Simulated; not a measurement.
# The substitutional impurity Cs_Ca in CaO (Fm-3m) at charge +1, part 2 of 2

How does the lattice of CaO (Fm-3m) respond to Cs_Ca at charge +1, and which states lie at the filling edge? The model is a cell of 54 host atoms with 1 Ca taken out and 1 Cs put in.

Plane-wave PAW DFT, r2SCAN; relaxation and single points of a defect supercell at fixed charge in a uniform background.

So far: The starting structure; Relaxing the atoms, r2SCAN.

## 3. Levels and charges at this geometry

Level of this step: plane-wave PAW DFT, r2SCAN; single point of a charged defect supercell on the structure relaxed with r2SCAN; PAW set soft_1.

Defect states can disperse in a cell of this size, so the energy is taken again at a 2×2×2 shifted mesh, on the relaxed structure. This run also reports how far each state near the gap is spread, and the spin density at the nuclei.

The sampling is now a 2×2×2 shifted mesh.

qp1_M2.point/input.yaml reads:

```yaml
crystal:
  checkpoint: "../qp1_M2.relax.run"
  host: checkpoint
total_charge: 1
basis:
  ecutwfc: 500
  xc_grid: 2
hamiltonian:
  xc: r2scan
  pseudopotentials: { kind: paw, paw: { folder: soft_1 } }
kpoints:
  mp_grid: { grid: [2, 2, 2], shift: [0.5, 0.5, 0.5] }
magnetization:
  spin_polarized: true
  initial_magnetization: 2
  spin_locking: { lock_magnetization: hard }
scf:
  occupations: { method: fermi_dirac, width: 0.01 }
  max_iter: 100
output:
  forces: true
  eigenvalues: true
  charged_corrections:
    epsilon: 3.85
    static_epsilon: 16.67
    defect_position: [0.666667, 0.666667, 0.333333]
  eigenstates: { localisation: true }
  populations: true
  efg: {}
checkpoint:
  read: "../qp1_M2.relax.run"
  write: "../qp1_M2.point.run"
  compress: false
  write_wavefunctions: false
  write_every: 100000
```

Started as:

```console
dft run input.yaml --threads 4 --pin off --max-ram 15073MiB --backend cpu --events-out ev --progress --plain --runs-dir out
```

Numbers of over 12 decimals in the logs are rounded to 6 here.

What it wrote:

```text
[...]
crystal.checkpoint: the structure is that of <dir>, a `relax` run, at its step 6: its result, under r2scan at a charge of 1 e; 54 atoms read, 0 with a starting moment; crystal.structure_sha256 for this input is
Cs: output.efg is read without spin–orbit coupling, which moves field gradients at and beside such atoms by some per cent and up to a factor of two; PAW files take it under magnetization.noncollinear and magnetization.spin_orbit
[...]
Crystal: 54 atoms, lattice volume = 744.345 Å³
Basis set: ecut = 500 eV, 18883 PW (Γ), exchange–correlation on 150×150×150 points (8 copies of the dense FFT grid, shifted against one another)
Bands: 270, of which v1, the nominal top of the filled ones, is band 215 counted from 1 (214 counted from 0)
Symmetry: 1 space group operations
[...]
k-points: 4 of 8 (time reversal used)
[...]
Stability of the state it starts from, as read at its close in the collinear treatment: not read, because the mixer in use, unlike msr1, does not test its closes by its own steps (another_mixer); its run was given moments
Starting moments: Σ|m| = 2 μB on 54 of 54 sites; this step starts from the density that it was given
[...]
SCF iter  15: F=-68505.102661 eV  HF=-68505.102661 eV  |F-HF|=2.52e-9  |Δ(HF+E_count)|=   1.85e-9  Δρ=6.78e-7 (↑3.44e-7 ↓6.78e-7)  dr2=5.34e-9  dr2_τ=1.06e-10  dr2_m=6.70e-10  M=2.000 μB ∫|m|=2.312 μB  ethr=2.25e-11  ⟨swp⟩=3.0  Hψ=4238  notcnv=0
SCF 1 converged in 15 iterations: F = -68505.102661 eV  dr2 = 5.34e-9
[...]
this state was not tested for a lower state beside it, because the mixer in use, unlike msr1, does not test its closes by its own steps (another_mixer; see scf.mixing.algorithm and scf.lower_state_search)
SCF converged after 15 iterations
Magnetization: 2.0000 μB (216.0000 up, 214.0000 down)
Absolute magnetization: 2.3126 μB (∫|ρ↑−ρ↓|, with the PAW one-centre terms)
[...]
Per-site moments (μB) at R_I (Å): [(0.005283, 0.925295), (0.00834091, 0.974412), (-0.00012493, 0.988537), [... 51 left out ...]
Free energy (F): -68505.102661 eV
[...]
Internal energy: -68505.094098 eV  (E = F + TS)
E sigma→0 (E₀):  -68505.098379 eV
Entropy (-TS):   -0.008563 eV (-0.159 meV/atom)
Fermi energy:    7.979488 (↑ 9.775226, ↓ 7.979488) eV
[...]
--- Forces (eV/Å), atoms counted from 1 ---
  atom   1  Ca    -0.00485334    -0.00610900     0.00374479
  atom   2  O      0.00034789     0.00578226    -0.00072955
  [... 25 atoms left out ...]
  atom  28  O     -0.05390224    -0.06083245    -0.00246055
  [... 3 atoms left out ...]
  atom  32  O     -0.04697040    -0.00665341    -0.05910135
  atom  33  Ca    -0.00126542    -0.00620672    -0.00777282
  atom  34  O      0.01326445     0.05698664     0.06313131
  [... 4 atoms left out ...]
  atom  39  Ca     0.00514453     0.00189519     0.01154209
  [... 4 atoms left out ...]
  atom  44  O     -0.00362167    -0.05305296    -0.04988837
  [... 1 atom left out ...]
  atom  46  O      0.05311059     0.00677288     0.05982837
  [... 2 atoms left out ...]
  atom  49  Ca    -0.00688103    -0.00941936    -0.00134018
  atom  50  O      0.06025563     0.06333519     0.00909601
  atom  51  Cs     0.00086553     0.00134676    -0.00331727
  [... 3 atoms left out ...]
  max |Σ_I F_I| component: 2.14e-2 eV/Å
--- PAW observables at the nuclei: V_zz in 10²¹ V/m², potentials from the cell's mean, atoms counted from 1 ---
  [... 54 lines on atoms farther from the defect left out ...]
  atom  28  O  V_zz =    +4.707803   η = 0.0265   by run symmetry: allowed
            electrostatic potential = -624.667077 V   contact ρ = 2156.596353 e/Å³   contact ρ_s (e/Å³): all electrons +0.334115, valence +0.776524
  [... 6 lines on atoms farther from the defect left out ...]
  atom  32  O  V_zz =    +4.810124   η = 0.0253   by run symmetry: allowed
[...]
atom  33  Ca V_zz =    +1.554425   η = 0.1612   by run symmetry: allowed
[...]
atom  34  O  V_zz =    +5.561145   η = 0.0215   by run symmetry: allowed
[...]
atom  39  Ca V_zz =    +1.536350   η = 0.1837   by run symmetry: allowed
[...]
atom  44  O  V_zz =    +5.601437   η = 0.0223   by run symmetry: allowed
[...]
atom  46  O  V_zz =    +4.804436   η = 0.0253   by run symmetry: allowed
[...]
atom  49  Ca V_zz =    +1.541409   η = 0.1815   by run symmetry: allowed
[...]
atom  50  O  V_zz =    +4.693055   η = 0.0257   by run symmetry: allowed
[...]
atom  51  Cs V_zz =   -18.374434   η = 0.1328   by run symmetry: allowed
[...]
--- Charged-cell corrections in eV (Makov–Payne, q = +1.000 e, ε = 3.850 of the electrons, 16.670 with the ions) ---
[...]
E_corr1          = +0.595995  (monopole, q²α_M/2εL)
  F Makov-Payne    = n/a  (the rows are of the electrons' constant alone; dft place-levels tells what screens the charge)
[...]
--- Band table (eV; the first three rows and the last of 8) ---
[...]
[... further k-points left out ...]
--- Löwdin populations: 54 sites ---
  site symbol       q [e]    m [muB]
     0     Ca      8.3258     0.0004
     1      O      7.3599     0.0087
  [... 25 atoms left out ...]
    27      O      7.2244     0.2820
  [... 3 atoms left out ...]
    31      O      7.2227     0.2850
    32     Ca      8.3310    -0.0025
    33      O      7.2102     0.3069
  [... 4 atoms left out ...]
    38     Ca      8.3308    -0.0026
  [... 4 atoms left out ...]
    43      O      7.2091     0.3088
  [... 1 atom left out ...]
    45      O      7.2230     0.2846
  [... 2 atoms left out ...]
    48     Ca      8.3307    -0.0026
    49      O      7.2248     0.2813
    50     Cs      7.8564     0.2054
  [... 3 atoms left out ...]
  spilling = 0.017809 (of n_electrons = 430.000000)
```

Elapsed: 3.9 min, on 4 threads of Arm Neoverse V2, shared host; peak memory 5.4 GiB.

Under r2SCAN at a 2×2×2 shifted mesh the largest force component on this structure is 0.06 eV/Å.

States next to the filling edge at the first k-point, on the run's own zero (eigenstates.tsv). The participation number counts the atoms that a state is spread over, of 54; bands count from 0.

| spin | band | energy (eV) | occupation | participation | largest share on | share |
| --- | --- | --- | --- | --- | --- | --- |
| down | 208 | 7.248 | 1.00 | 21.0 | O26 | 0.08 |
| down | 209 | 7.255 | 1.00 | 22.2 | O30 | 0.07 |
| down | 210 | 7.393 | 1.00 | 26.9 | O30 | 0.05 |
| down | 211 | 7.524 | 1.00 | 25.9 | O8 | 0.05 |
| down | 212 | 7.527 | 1.00 | 25.7 | O30 | 0.05 |
| down | 213 | 7.933 | 0.99 | 9.1 | O28 | 0.13 |
| down | 214 | 8.012 | 0.04 | 6.7 | O32 | 0.19 |
| down | 215 | 8.014 | 0.03 | 6.4 | O44 | 0.25 |
| down | 216 | 12.256 | 0.00 | 45.0 | Cs51 | 0.04 |
| down | 217 | 12.347 | 0.00 | 45.7 | Cs51 | 0.04 |
| down | 218 | 12.348 | 0.00 | 45.7 | Cs51 | 0.04 |
| up | 210 | 7.226 | 1.00 | 19.6 | O26 | 0.09 |
| up | 211 | 7.229 | 1.00 | 18.9 | O26 | 0.10 |
| up | 212 | 7.238 | 1.00 | 19.4 | O30 | 0.08 |
| up | 213 | 7.365 | 1.00 | 24.3 | O30 | 0.06 |
| up | 214 | 7.497 | 1.00 | 24.4 | O8 | 0.06 |
| up | 215 | 7.500 | 1.00 | 24.1 | O26 | 0.06 |
| up | 216 | 12.251 | 0.00 | 44.9 | Cs51 | 0.04 |
| up | 217 | 12.341 | 0.00 | 45.4 | Cs51 | 0.04 |
| up | 218 | 12.342 | 0.00 | 45.5 | Cs51 | 0.04 |
| up | 219 | 12.781 | 0.00 | 44.6 | Cs51 | 0.03 |
| up | 220 | 12.783 | 0.00 | 44.6 | Cs51 | 0.03 |

Löwdin populations of the atoms near the centre, and their excess over far atoms of the same element, which can also hold differences between inequivalent host sites (the log counts sites from 0):

| atom | distance from the centre (Å) | electrons | excess |
| --- | --- | --- | --- |
| Cs51 | 0.01 | 7.856 | - |
| O34 | 2.58 | 7.210 | -0.149 |
| O32 | 2.59 | 7.223 | -0.136 |
| O44 | 2.59 | 7.209 | -0.150 |
| O28 | 2.59 | 7.224 | -0.135 |
| O50 | 2.60 | 7.225 | -0.134 |
| O46 | 2.60 | 7.223 | -0.136 |
| Ca33 | 3.43 | 8.331 | 0.000 |

The largest moments in the atoms' spheres: O44 0.29, O34 0.28, O32 0.26, O46 0.26, O28 0.26, O50 0.26 μB.

Isotropic hyperfine couplings from the contact spin densities (Fermi contact term with core polarisation, no dipolar part), the largest:

| atom | isotope | distance from the centre (Å) | contact spin density (e/Å³) | A (MHz) |
| --- | --- | --- | --- | --- |
| O44 | 17O | 2.59 | 0.378 | -17.0 |
| O34 | 17O | 2.58 | 0.377 | -16.9 |
| O32 | 17O | 2.59 | 0.339 | -15.2 |
| O46 | 17O | 2.60 | 0.339 | -15.2 |
| O28 | 17O | 2.59 | 0.334 | -15.0 |
| O50 | 17O | 2.60 | 0.334 | -15.0 |
| Cs51 | 133Cs | 0.01 | -0.132 | -5.8 |
| O6 | 17O | 7.19 | 0.0666 | -3.0 |
| Ca7 | 43Ca | 4.84 | 0.0683 | -1.5 |
| Ca23 | 43Ca | 4.83 | 0.0671 | -1.5 |

From the caveats of place-levels on the r2SCAN run of this state at a 2×2×2 shifted mesh, each cut to its opening words:

- charge +1 (2 μB): it parts from the run at its places by a charge that spreads by about 1.8 Å along one vector (1.4 Å or more is wide), by its potential at epsilon 3.85, taken [...]
- charge +1 (2 μB): its alignment with the host at atomic sites is doubtful: the cell is too small to show whether the defect's potential has decayed: take a larger one
- charge +1 (2 μB): flagged: stability check not made

## 4. Results

| Property | Result |
| --- | --- |
| charge | +1 |
| total moment | 2.00 μB, locked in the input |
| energy gained in the first finished relaxation of this state as set up | 1.83 eV, from the randomly displaced start |
| largest displacement from the ideal sites | 0.20 Å |
| neighbours of Cs51 | O 2.58, O 2.58, O 2.59, O 2.59, O 2.59, O 2.59 Å |
| correction by place-levels, image charge and alignment (r2SCAN) | 0.34 eV |
| move of Cs51 off its site | 0.00 Å |
| states at the filling edge | filled in part |
| largest moment in an atom's sphere | 0.29 μB on O44; 5 others come within a tenth of that |

At charge +1 the cell relaxes by 1.83 eV from its start (a figure that depends in part on that start) in its first finished relaxation; after the last one (r2SCAN) atoms stand up to 0.20 Å from the ideal sites. place-levels (r2SCAN) holds charge +1 at 2 μB (lowest) and 0 μB (0.40 eV over the lowest), and puts (+1/0) at 0.23 eV above the valence top, with a gap of 4.20 eV. The energy fell by 1.827 eV from the randomly displaced start; against the sites as typed, O28 ends farthest off, by 0.20 Å, once the mean shift is taken out. Against a neutral run at the same places, place-levels reads the difference in charge as wide (1.83 Å where it is widest against the cell, wide from 1.44 Å); the carrier so read can be that of either run. Under r2SCAN at a 2×2×2 shifted mesh, some levels at the filling edge are filled in part, under a smearing of 0.01 eV. Keep in mind: r2SCAN makes the gap too small and tends to spread out bound carriers; spin–orbit coupling, which can matter with heavy atoms, is left out.

[Logs are printed without paths, hosts, clocks, repeated set-up lines and the standing remarks that a program may print on its own settings, such as how far it seeks lower states.]

[Hosts, paths, dates, database ids (printed as entryN), source tags and the programs' standing remarks are cut or masked in the printed files.]

[A defect's name tells the site on which it was built; relaxed atoms can leave that site.]

[For some hosts the program warned that the k-mesh of the response run may be too coarse for force constants and the static dielectric constant; such warnings are not shown here.]
